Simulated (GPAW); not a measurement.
# AlP (F-43m): G0W0 with GPAW, start to end

Aim: the G0W0 gap of AlP (F-43m) on PBE, step by step.

Main program and level: GPAW 26.7.0; PBE and many-body steps on it, plane waves.

**1. Set-up**

Symmetry: F-43m, No. 216, cubic system. The conventional cell has a = 5.473 Å, b = 5.473 Å, c = 5.473 Å, α = 90.00°, β = 90.00°, γ = 90.00°. Nearest to Al lie 4 P at 2.37 Å. P has 4 Al at 2.37 Å nearest. Farther neighbours are not listed.

The cell and positions are those that the Materials Project relaxed with its own functionals (PBE, PBE+U or r2SCAN), kept fixed.

**2. Ground state**

This step: GPAW 26.7.0; DFT, PBE, plane waves, PAW.

The ground-state density comes first.

File run.py:

```python
import json
import numpy as np
from gpaw.mpi import world
from ase import Atoms
from gpaw import GPAW, PW, FermiDirac

atoms = Atoms(['Al', 'P'],
    cell=[[0.0000000000, 2.7364837130, 2.7364837130],
      [2.7364837130, 0.0000000000, 2.7364837130],
      [2.7364837130, 2.7364837130, 0.0000000000]],
    scaled_positions=[[0.0000000000, 0.0000000000, 0.0000000000],
      [0.7500000000, 0.7500000000, 0.7500000000]],
    pbc=(True, True, True))
calc = GPAW(mode=PW(450),
    xc='PBE',
    kpts={'size': (8, 8, 8), 'gamma': True},
    occupations=FermiDirac(0.001),
    nbands=-7,
    convergence={'density': 1e-6, 'bands': -3},
    maxiter=100,
    txt='gs.txt')
atoms.calc = calc
res = {'energy': atoms.get_potential_energy()}
kpts = calc.get_ibz_k_points()
res['kpts'] = kpts
res['eigenvalues'] = [calc.get_eigenvalues(kpt=k) for k in range(len(kpts))]
res['n_electrons'] = calc.get_number_of_electrons()
calc.write('gs.gpw')

if world.rank == 0:
    with open('result.json', 'w') as f:
        json.dump(res, f, default=lambda x: x.tolist())
```

Launch:

```bash
$ mpirun -n 8 gpaw python run.py
```

Numbers of over 12 decimals in the logs are rounded to 6 here.

The program printed:

```text
__  _  _
 | _ |_)|_||  |
 |__||  | ||/\| - 26.7.0

Input parameters:
  mode=PW(ecut=450.000000),
  convergence={'density': 1e-06, 'bands': -3},
  kpts=MonkhorstPack(size=(8, 8, 8), gamma=True),
  maxiter=100,
  nbands=-7,
  occupations=Occupations(name='fermi-dirac', width=0.001, fixmagmom=False),
  xc=XC(name='PBE')
  [... matrices ...]
Diagonalizing LCAO Hamiltonian
Converting LCAO to pw mode

                    P

       Al

Atoms  # Å, Bohr magnetons
|   | symbol |        x |        y |        z |    initial magnetic moments |
| 0 |     Al | 0.000000 | 0.000000 | 0.000000 | ( 0.0000,  0.0000,  0.0000) |
| 1 |      P | 4.104726 | 4.104726 | 4.104726 | ( 0.0000,  0.0000,  0.0000) |

Unit cell  # Å
| periodic |        x |        y |        z |  lengths |    angles |
|      yes | 0.000000 | 2.736484 | 2.736484 | 3.869972 | 60.000000 |
|      yes | 2.736484 | 0.000000 | 2.736484 | 3.869972 | 60.000000 |
|      yes | 2.736484 | 2.736484 | 0.000000 | 3.869972 | 60.000000 |

Number of symmetries: 24
Symmetry operations  # r_c * U_cc + t_c -> r_c
|    | kind |            matrix            |
|  0 |  E   |  1, 0, 0,  0, 1, 0,  0, 0, 1 |
|  1 |  σ   |  1, 0, 0,  0, 0, 1,  0, 1, 0 |
|  2 |  σ   |  1, 0,-1,  0, 1,-1,  0, 0,-1 |
|  3 |  C3  |  1, 0,-1,  0, 0,-1,  0, 1,-1 |
|  4 |  C3  |  1,-1, 0,  0,-1, 1,  0,-1, 0 |
|  5 |  σ   |  1,-1, 0,  0,-1, 0,  0,-1, 1 |
|  6 |  σ   |  0, 1, 0,  1, 0, 0,  0, 0, 1 |
|  7 |  C3  |  0, 1, 0,  0, 0, 1,  1, 0, 0 |
|  8 |  C2  |  0, 1,-1,  1, 0,-1,  0, 0,-1 |
|  9 |  S4  |  0, 1,-1,  0, 0,-1,  1, 0,-1 |
| 10 |  C3  |  0, 0, 1,  1, 0, 0,  0, 1, 0 |
| 11 |  σ   |  0, 0, 1,  0, 1, 0,  1, 0, 0 |
| 12 |  S4  |  0, 0,-1,  1, 0,-1,  0, 1,-1 |
| 13 |  C3  |  0, 0,-1,  0, 1,-1,  1, 0,-1 |
| 14 |  S4  |  0,-1, 1,  1,-1, 0,  0,-1, 0 |
| 15 |  C2  |  0,-1, 1,  0,-1, 0,  1,-1, 0 |
| 16 |  C3  |  0,-1, 0,  1,-1, 0,  0,-1, 1 |
| 17 |  S4  |  0,-1, 0,  0,-1, 1,  1,-1, 0 |
| 18 |  S4  | -1, 1, 0, -1, 0, 1, -1, 0, 0 |
| 19 |  C3  | -1, 1, 0, -1, 0, 0, -1, 0, 1 |
| 20 |  C3  | -1, 0, 1, -1, 1, 0, -1, 0, 0 |
| 21 |  S4  | -1, 0, 1, -1, 0, 0, -1, 1, 0 |
| 22 |  σ   | -1, 0, 0, -1, 1, 0, -1, 0, 1 |
| 23 |  C2  | -1, 0, 0, -1, 0, 1, -1, 1, 0 |

BZ-sampling:
  Number of BZ points: 512
  Number of IBZ points: 29

  Monkhorst-Pack size: [8, 8, 8]
  Monkhorst-Pack shift: [0.0625, 0.0625, 0.0625]

K-points  # in reciprocal-cell coordinates
|     |                                coordinates |     weight |
|   0 | (  0.00000000,   0.00000000,   0.00000000) | 0.00195312 |
|   1 | (  0.12500000,   0.12500000,   0.00000000) | 0.01171875 |
|   2 | (  0.12500000,   0.12500000,   0.12500000) | 0.01562500 |
|   3 | (  0.25000000,   0.12500000,   0.12500000) | 0.02343750 |
|   4 | (  0.25000000,   0.25000000,   0.00000000) | 0.01171875 |
|   5 | (  0.25000000,   0.25000000,   0.12500000) | 0.04687500 |
|   6 | (  0.25000000,   0.25000000,   0.25000000) | 0.01562500 |
|   7 | (  0.37500000,   0.25000000,  -0.37500000) | 0.04687500 |
|   8 | (  0.37500000,   0.25000000,   0.12500000) | 0.04687500 |
|   9 | (  0.37500000,   0.25000000,   0.25000000) | 0.04687500 |
| ... |                                            |            |
|  28 | (  0.50000000,   0.50000000,   0.50000000) | 0.00781250 |

Plane wave coefficients: 905
Cutoff: 450.000000 eV

Spin-components: 1 (collinear spins)
Bands:           11
Projectors:      10
Spin-degeneracy: 2
Datatype:        complex128

  Storage: CPU
  Wave functions: 4_557_872 bytes (569_734 per core)
  Projectors: 8_701_392 bytes (1_087_674 per core)
  [... matrices ...]
Parallelization:
  kpt:    8
  domain: 1
  band:   1

Density:
  Valence electrons: 8.0
  Components: 1
  Grid points: [20 20 20]
  Charge: 0.0  # |e|

Potential:
  Grid points: [20 20 20]

species:
  Al:
    name:    Aluminium
    Z:       13.0
    valence: 3
    core:    10
    charge:  0.0  # [|e|]
    compensation charges:
      type: gauss
      rc: 0.34  # [Å]
      lmax: 2
    cutoffs:
      filter: 1.91  # [Å]
      core: 2.36  # [Å]
    projectors
    | kind |    occ | energy [eV] | rcut [Å] |
    |   3s |  2.000 |      -7.753 |    1.085 |
    |   3p |  1.000 |      -2.712 |    1.085 |
    |    s |        |      19.459 |    1.085 |
    |    p |        |      24.499 |    1.085 |
    |    d |        |       0.000 |    1.085 |

    Using partial waves for Al as LCAO basis

  P:
    name:    Phosphorus
    Z:       15.0
    valence: 5
    core:    10
    charge:  0.0  # [|e|]
    compensation charges:
      type: gauss
      rc: 0.30  # [Å]
      lmax: 2
    cutoffs:
      filter: 1.69  # [Å]
      core: 1.81  # [Å]
    projectors
    | kind |    occ | energy [eV] | rcut [Å] |
    |   3s |  2.000 |     -13.968 |    0.953 |
    |   3p |  3.000 |      -5.506 |    0.953 |
    |    s |        |      13.244 |    0.953 |
    |    p |        |      21.705 |    0.953 |
    |    d |        |       0.000 |    0.953 |

    Using partial waves for P as LCAO basis

Reference energy: -15906.336924  # eV

eigensolver:
  PPCG
  Converge bands: -3
  niter=2

density mixing:
  MSR1-Mixer
  Pratt-step length: 0.05
  Maximum mixing coefficient: 0.75
  Old densities: 10
  SVD Regularization: 0.005
  Good broyden scale: 1.0
  Trust region scale: 1.0
  Backstep threshold: 4.0
  History deletion threshold: 6.0
  Fourier metric: weight=20.0, sigma=0.015

occupation numbers:
  Fermi-Dirac:
    width: 0.0010  # eV

poisson solver:
  ecut: 3600.000000  # eV

xc functional:
  name: PBE with 2 nearest neighbor stencil

Initialization done in: 0.850 s

convergence criteria:
- Maximum integral of absolute [dens]ity change: 1e-06 electrons / valence electron
- Maximum [total energy] change in last 3 cyles: 0.0005 eV / valence electron
- Maximum integral of absolute [eigenst]ate change: 4e-08 eV^2 / valence electron
maximum number of iterations: 100

SCF iterations
|iter     |     time |      energy | eigst |  dens |
|iter:   1|  |  -10.571333 | +1.09 |       |
|iter:   2|  |  -10.525305 | -0.07 | -0.78 |
|iter:   3|  |  -10.330081 | -1.21 | -0.81 |
|iter:   4|  |  -10.331835 | -2.97 | -1.48 |
|iter:   5|  |  -10.332167c| -4.04 | -2.05 |
|iter:   6|  |  -10.332206c| -5.22 | -2.77 |
|iter:   7|  |  -10.332207c| -6.38 | -3.70 |
|iter:   8|  |  -10.332207c| -7.24 | -4.21 |
|iter:   9|  |  -10.332207c| -8.07c| -5.15 |
|iter:  10|  |  -10.332207c| -8.48c| -5.69 |
|iter:  11|  |  -10.332207c| -8.96c| -6.78c|

Converged in 11 steps
SCF loop duration: 1.046 s (0.095 s/step)
Energy contributions relative to reference atoms: (reference = -15906.336924)
  [... matrices ...]
Energy contributions:
  Kinetic:          14.174678
  Coulomb:         -12.483009
  Zero:             -0.020991
  External:          0.000000
  Xc:              -12.002885
  Entropy:          -0.000000
  Spinorbit:         0.000000
  ----------------------------
  Free energy:     -10.332207
  Extrapolated:    -10.332207

dipole moment: (-6.452598, -6.452598, -6.452598)  # |e|*Ang

Fermi level: 5.434
Eigenvalues  # (at kpt = [0.000, 0.000, 0.000])
| band index |      eig [eV] | occ [0-2] |
|          0 |        -7.276 |     2.000 |
|          1 |         4.190 |     2.000 |
|          2 |         4.190 |     2.000 |
|          3 |         4.190 |     2.000 |
|          4 |         7.431 |     0.000 |
|          5 |         8.739 |     0.000 |
|          6 |         8.739 |     0.000 |
|          7 |         8.739 |     0.000 |
|          8 |        12.989 |     0.000 |
|          9 |        12.989 |     0.000 |
|         10 |        14.458 |     0.000 |

Gap: 1.591 eV
Transition (v -> c):
  (s=0, k=0, n=3, [0.00, 0.00, 0.00]) -> (s=0, k=24, n=4, [0.50, 0.50, 0.00])
Direct/indirect transitions are different
Direct gap: 3.240 eV
Transition at: (s=0, k=0, n=3, [0.00, 0.00, 0.00])
# Writing to gs.gpw (mode='')
  [... matrices ...]
```

The job ended after 3.7 s (8 MPI ranks of Arm Neoverse V1, shared host; peak memory 0.89 GiB; 29 s of CPU time).

This step gave:

```yaml
total_energy: -10.33 eV
gap: 1.591 eV
k_of_the_valence_top: 0, 0, 0
k_of_the_conduction_bottom: 0.5, 0.5, 0
least_direct_gap: 3.240 eV
```

The gap is indirect, with the least direct gap 1.65 eV higher.

**3. Bands along the symmetry lines**

Levels along a band path, at the cheap level, show where the edges lie and whether the meshes to come will hold them.

File run.py:

```python
import json
import numpy as np
from gpaw.mpi import world
from gpaw import GPAW

path = [[0.000000, 0.000000, 0.000000],
    [-0.062500, -0.062500, 0.000000],
    [-0.125000, -0.125000, 0.000000],
    [-0.187500, -0.187500, 0.000000],
    [-0.250000, -0.250000, 0.000000],
    [-0.312500, -0.312500, 0.000000],
    [-0.375000, -0.375000, 0.000000],
    [-0.437500, -0.437500, 0.000000],
    [-0.500000, -0.500000, 0.000000],
    [-0.484375, -0.484375, 0.031250],
    [-0.468750, -0.468750, 0.062500],
    [-0.453125, -0.453125, 0.093750],
    [-0.437500, -0.437500, 0.125000],
    [-0.421875, -0.421875, 0.156250],
    [-0.406250, -0.406250, 0.187500],
    [-0.390625, -0.390625, 0.218750],
    [-0.375000, -0.375000, 0.250000],
    [-0.375000, 0.000000, 0.375000],
    [-0.328125, 0.000000, 0.328125],
    [-0.281250, 0.000000, 0.281250],
    [-0.234375, 0.000000, 0.234375],
    [-0.187500, 0.000000, 0.187500],
    [-0.140625, 0.000000, 0.140625],
    [-0.093750, 0.000000, 0.093750],
    [-0.046875, 0.000000, 0.046875],
    [0.000000, 0.000000, 0.000000],
    [0.000000, 0.000000, 0.062500],
    [0.000000, 0.000000, 0.125000],
    [0.000000, 0.000000, 0.187500],
    [0.000000, 0.000000, 0.250000],
    [0.000000, 0.000000, 0.312500],
    [0.000000, 0.000000, 0.375000],
    [0.000000, 0.000000, 0.437500],
    [0.000000, 0.000000, 0.500000],
    [-0.062500, -0.031250, 0.468750],
    [-0.125000, -0.062500, 0.437500],
    [-0.187500, -0.093750, 0.406250],
    [-0.250000, -0.125000, 0.375000],
    [-0.312500, -0.156250, 0.343750],
    [-0.375000, -0.187500, 0.312500],
    [-0.437500, -0.218750, 0.281250],
    [-0.500000, -0.250000, 0.250000],
    [-0.500000, -0.281250, 0.218750],
    [-0.500000, -0.312500, 0.187500],
    [-0.500000, -0.343750, 0.156250],
    [-0.500000, -0.375000, 0.125000],
    [-0.500000, -0.406250, 0.093750],
    [-0.500000, -0.437500, 0.062500],
    [-0.500000, -0.468750, 0.031250],
    [-0.500000, -0.500000, 0.000000]]
calc = GPAW('gs.gpw').fixed_density(kpts=path,
    symmetry='off',
    nbands=14,
    convergence={'bands': 10},
    txt='bands.txt')
res = {}
kpts = calc.get_ibz_k_points()
res['kpts'] = kpts
res['eigenvalues'] = [calc.get_eigenvalues(kpt=k) for k in range(len(kpts))]
res['n_electrons'] = calc.get_number_of_electrons()

if world.rank == 0:
    with open('result.json', 'w') as f:
        json.dump(res, f, default=lambda x: x.tolist())
```

Launch:

```bash
$ mpirun -n 8 gpaw python run.py
```

The program printed:

```text
Diagonalizing LCAO Hamiltonian
Converting LCAO to pw mode
convergence criteria:
- Maximum integral of absolute [eigenst]ate change: 4e-08 eV^2 / valence electron
maximum number of iterations: 100

SCF iterations
|iter     |     time |      energy | eigst |  dens |
|iter:   1|  |             | +1.72 |       |
|iter:   2|  |             | +0.80 |       |
|iter:   3|  |             | -0.13 |       |
|iter:   4|  |             | -1.44 |       |
|iter:   5|  |             | -3.01 |       |
|iter:   6|  |             | -4.74 |       |
|iter:   7|  |             | -6.17 |       |
|iter:   8|  |             | -7.54c|       |
SCF steps: 8
  __  _  _
 | _ |_)|_||  |
 |__||  | ||/\| - 26.7.0

Input parameters:
  mode=PW(ecut=450.000000),
  convergence={'bands': 10},
  gpts=array([20, 20, 20]),
  kpts=KPoints(kpts=array([[ 0.      ,  0.      ,  0.      ],
         [-0.0625  , -0.0625  ,  0.      ],
         [-0.125   , -0.125   ,  0.      ],
         [-0.1875  , -0.1875  ,  0.      ],
[...]
[-0.484375, -0.484375,  0.03125 ],
[...]
[-0.453125, -0.453125,  0.09375 ],
[...]
[-0.421875, -0.421875,  0.15625 ],
[...]
[-0.390625, -0.390625,  0.21875 ],
[...]
[-0.328125,  0.      ,  0.328125],
[...]
[-0.234375,  0.      ,  0.234375],
[...]
[-0.140625,  0.      ,  0.140625],
[...]
[-0.046875,  0.      ,  0.046875],
         [ 0.      ,  0.      ,  0.      ],
         [ 0.      ,  0.      ,  0.0625  ],
         [ 0.      ,  0.      ,  0.125   ],
[...]
[ 0.      ,  0.      ,  0.4375  ],
         [ 0.      ,  0.      ,  0.5     ],
[...]
[-0.5     , -0.4375  ,  0.0625  ],
         [-0.5     , -0.46875 ,  0.03125 ],
         [-0.5     , -0.5     ,  0.      ]])),
  maxiter=100,
  nbands=14,
  occupations=Occupations(name='fermi-dirac', width=0.001, fixmagmom=False),
  parallel={},
  symmetry=Symmetry(point_group=False, time_reversal=False),
  xc=XC(name='PBE')
```

Wall time 3.6 s (8 MPI ranks); peak memory 0.9 GiB; 28 s of CPU time.

This step gave:

```
gap                        : 1.591 eV
k of the valence top       : 0, 0, 0
k of the conduction bottom : -0.5, -0.5, 0
least direct gap           : 3.240 eV
```

The gap is 1.591 eV, as in the run before at this level.

The electronic bands at the labelled points (eV, zero at the top of the highest filled band; v1 is the highest filled band, c1 the lowest empty one):

```tsv
point	v4	v3	v2	v1	c1	c2	c3	c4
Γ	-11.47	0.00	0.00	0.00	3.24	4.55	4.55	4.55
halfway	-10.59	-2.89	-1.28	-1.28	2.86	4.07	7.05	7.05
X	-9.15	-5.28	-2.09	-2.09	1.59	2.47	11.01	11.01
halfway	-9.14	-5.20	-2.66	-2.00	1.96	3.20	9.92	10.25
U	-9.18	-5.00	-3.39	-1.72	2.44	5.10	8.43	8.70
jump to K	-9.18	-5.00	-3.39	-1.72	2.44	5.10	8.43	8.70
halfway	-10.51	-3.42	-1.93	-0.42	4.27	5.25	5.48	6.17
Γ	-11.47	0.00	0.00	0.00	3.24	4.55	4.55	4.55
halfway	-10.81	-3.16	-0.44	-0.44	3.30	5.13	5.13	6.89
L	-9.80	-5.50	-0.76	-0.76	2.79	4.81	4.81	8.26
halfway	-9.49	-5.14	-2.58	-1.47	3.94	4.52	6.86	7.68
W	-9.10	-4.90	-3.15	-2.79	4.32	5.90	6.14	6.36
halfway	-9.13	-5.12	-2.63	-2.48	2.66	3.58	8.62	8.98
X	-9.15	-5.28	-2.09	-2.09	1.59	2.47	11.01	11.01
```

The electronic bands as a text plot (rows in eV, shown from -8.0 to 7.1 only):

```
    6.8 |    +++            ++              +         ++++ +
    6.2 |    +             +  +++++        +         +   ++
    5.6 |  ++                 +++  ++               +    + +
    4.9 | +  +            +     ++++++  ++++++++++++   ++   +
    4.3 |++++ ++         +      +++++++++           ++++++++
    3.7 | ++++  ++      +   ++++     +  ++++        +++     ++
    3.0 |+    ++  +    +   +          ++    ++++++++          ++
    2.4 |       ++ ++++  ++                                  ++ +
    1.8 |         +++++++                                      ++
    1.1 |
    0.5 |
   -0.1 |**                     ************
   -0.7 |  ***                **   ***      *********
   -1.4 |  ** ****         ***   ****    **         ***
   -2.0 |    *    *********     *          *         * **      **
   -2.6 |     **       **     ** **                   *  ******
   -3.3 |                *****  *           *          ******
   -3.9 |       **            **             **
   -4.5 |         *         **                 *
   -5.2 |          *********                    * ***************
   -5.8 |                                        *
   -6.4 |
   -7.1 |
   -7.7 |
         Γ           X  U|K            Γ         L        W     X
```

**4. Empty states on the mesh, 4×4×4 mesh, 180 bands**

The sums over transitions need many empty states on a uniform mesh; this step solves for them.

File run.py:

```python
import json
import numpy as np
from gpaw.mpi import world
from gpaw import GPAW

calc = GPAW('gs.gpw').fixed_density(kpts={'size': (4, 4, 4), 'gamma': True},
    parallel={'domain': 1, 'band': 1},
    txt='nscf.txt')
calc.diagonalize_full_hamiltonian(nbands=180)
calc.write('full.gpw', mode='all')
res = {}
kpts = calc.get_ibz_k_points()
res['kpts'] = kpts
res['eigenvalues'] = [calc.get_eigenvalues(kpt=k) for k in range(len(kpts))]
res['n_electrons'] = calc.get_number_of_electrons()

if world.rank == 0:
    with open('result.json', 'w') as f:
        json.dump(res, f, default=lambda x: x.tolist())
```

Launch:

```bash
$ mpirun -n 8 gpaw python run.py
```

The program printed:

```text
Diagonalizing LCAO Hamiltonian
Converting LCAO to pw mode
convergence criteria:
- Maximum integral of absolute [eigenst]ate change: 4e-08 eV^2 / valence electron
maximum number of iterations: 100

SCF iterations
|iter     |     time |      energy | eigst |  dens |
|iter:   1|  |             | +1.10 |       |
|iter:   2|  |             | -0.21 |       |
|iter:   3|  |             | -2.21 |       |
|iter:   4|  |             | -4.09 |       |
|iter:   5|  |             | -5.20 |       |
|iter:   6|  |             | -6.30 |       |
|iter:   7|  |             | -7.02 |       |
|iter:   8|  |             | -7.94c|       |
SCF steps: 8
  __  _  _
 | _ |_)|_||  |
 |__||  | ||/\| - 26.7.0

Input parameters:
  mode=PW(ecut=450.000000),
  convergence={'density': 1e-06, 'bands': -3},
  gpts=array([20, 20, 20]),
  kpts=MonkhorstPack(size=(4, 4, 4), gamma=True),
  maxiter=100,
  nbands=11,
  occupations=Occupations(name='fermi-dirac', width=0.001, fixmagmom=False),
  parallel={'domain': 1, 'band': 1},
  xc=XC(name='PBE')
Matrix size: 893x893
# Writing to full.gpw (mode='all')
  [... matrices ...]

timing:  # [seconds]
  Total: 1.046  # ━━━━━━━━━━━━━━━━━━━━━━━━━━━━━━━━━━━━━━━━━━━━━━━━━━━━━━━━━━━
```

Run time: 3.9 s. Hardware: 8 MPI ranks; peak memory 0.91 GiB; 30 s of CPU time.

Numbers from this step:

```yaml
gap: 1.591 eV
k_of_the_valence_top: 0, 0, 0
k_of_the_conduction_bottom: 0.5, 0.5, 0
least_direct_gap: 3.240 eV
k_points_computed: 8
lowest_point_of_the_top_converged_band_above_the_valence_top: 140.9358 eV
```

On this mesh the gap is 1.591 eV.

(Continued in part 2 of 2.)

[Paths, hosts, dates, memory and timing lines, banners, echoed tables and standing remarks are left out of the program output.]

[Logs are printed without paths, hosts, clocks, repeated set-up lines and the standing remarks that a program may print on its own settings, such as how far it seeks lower states.]

[Runs of the session that timed out or met a known fault of the program may be left out.]

[Hosts, paths, dates, database ids (printed as entryN), source tags and the programs' standing remarks are cut or masked in the printed files.]
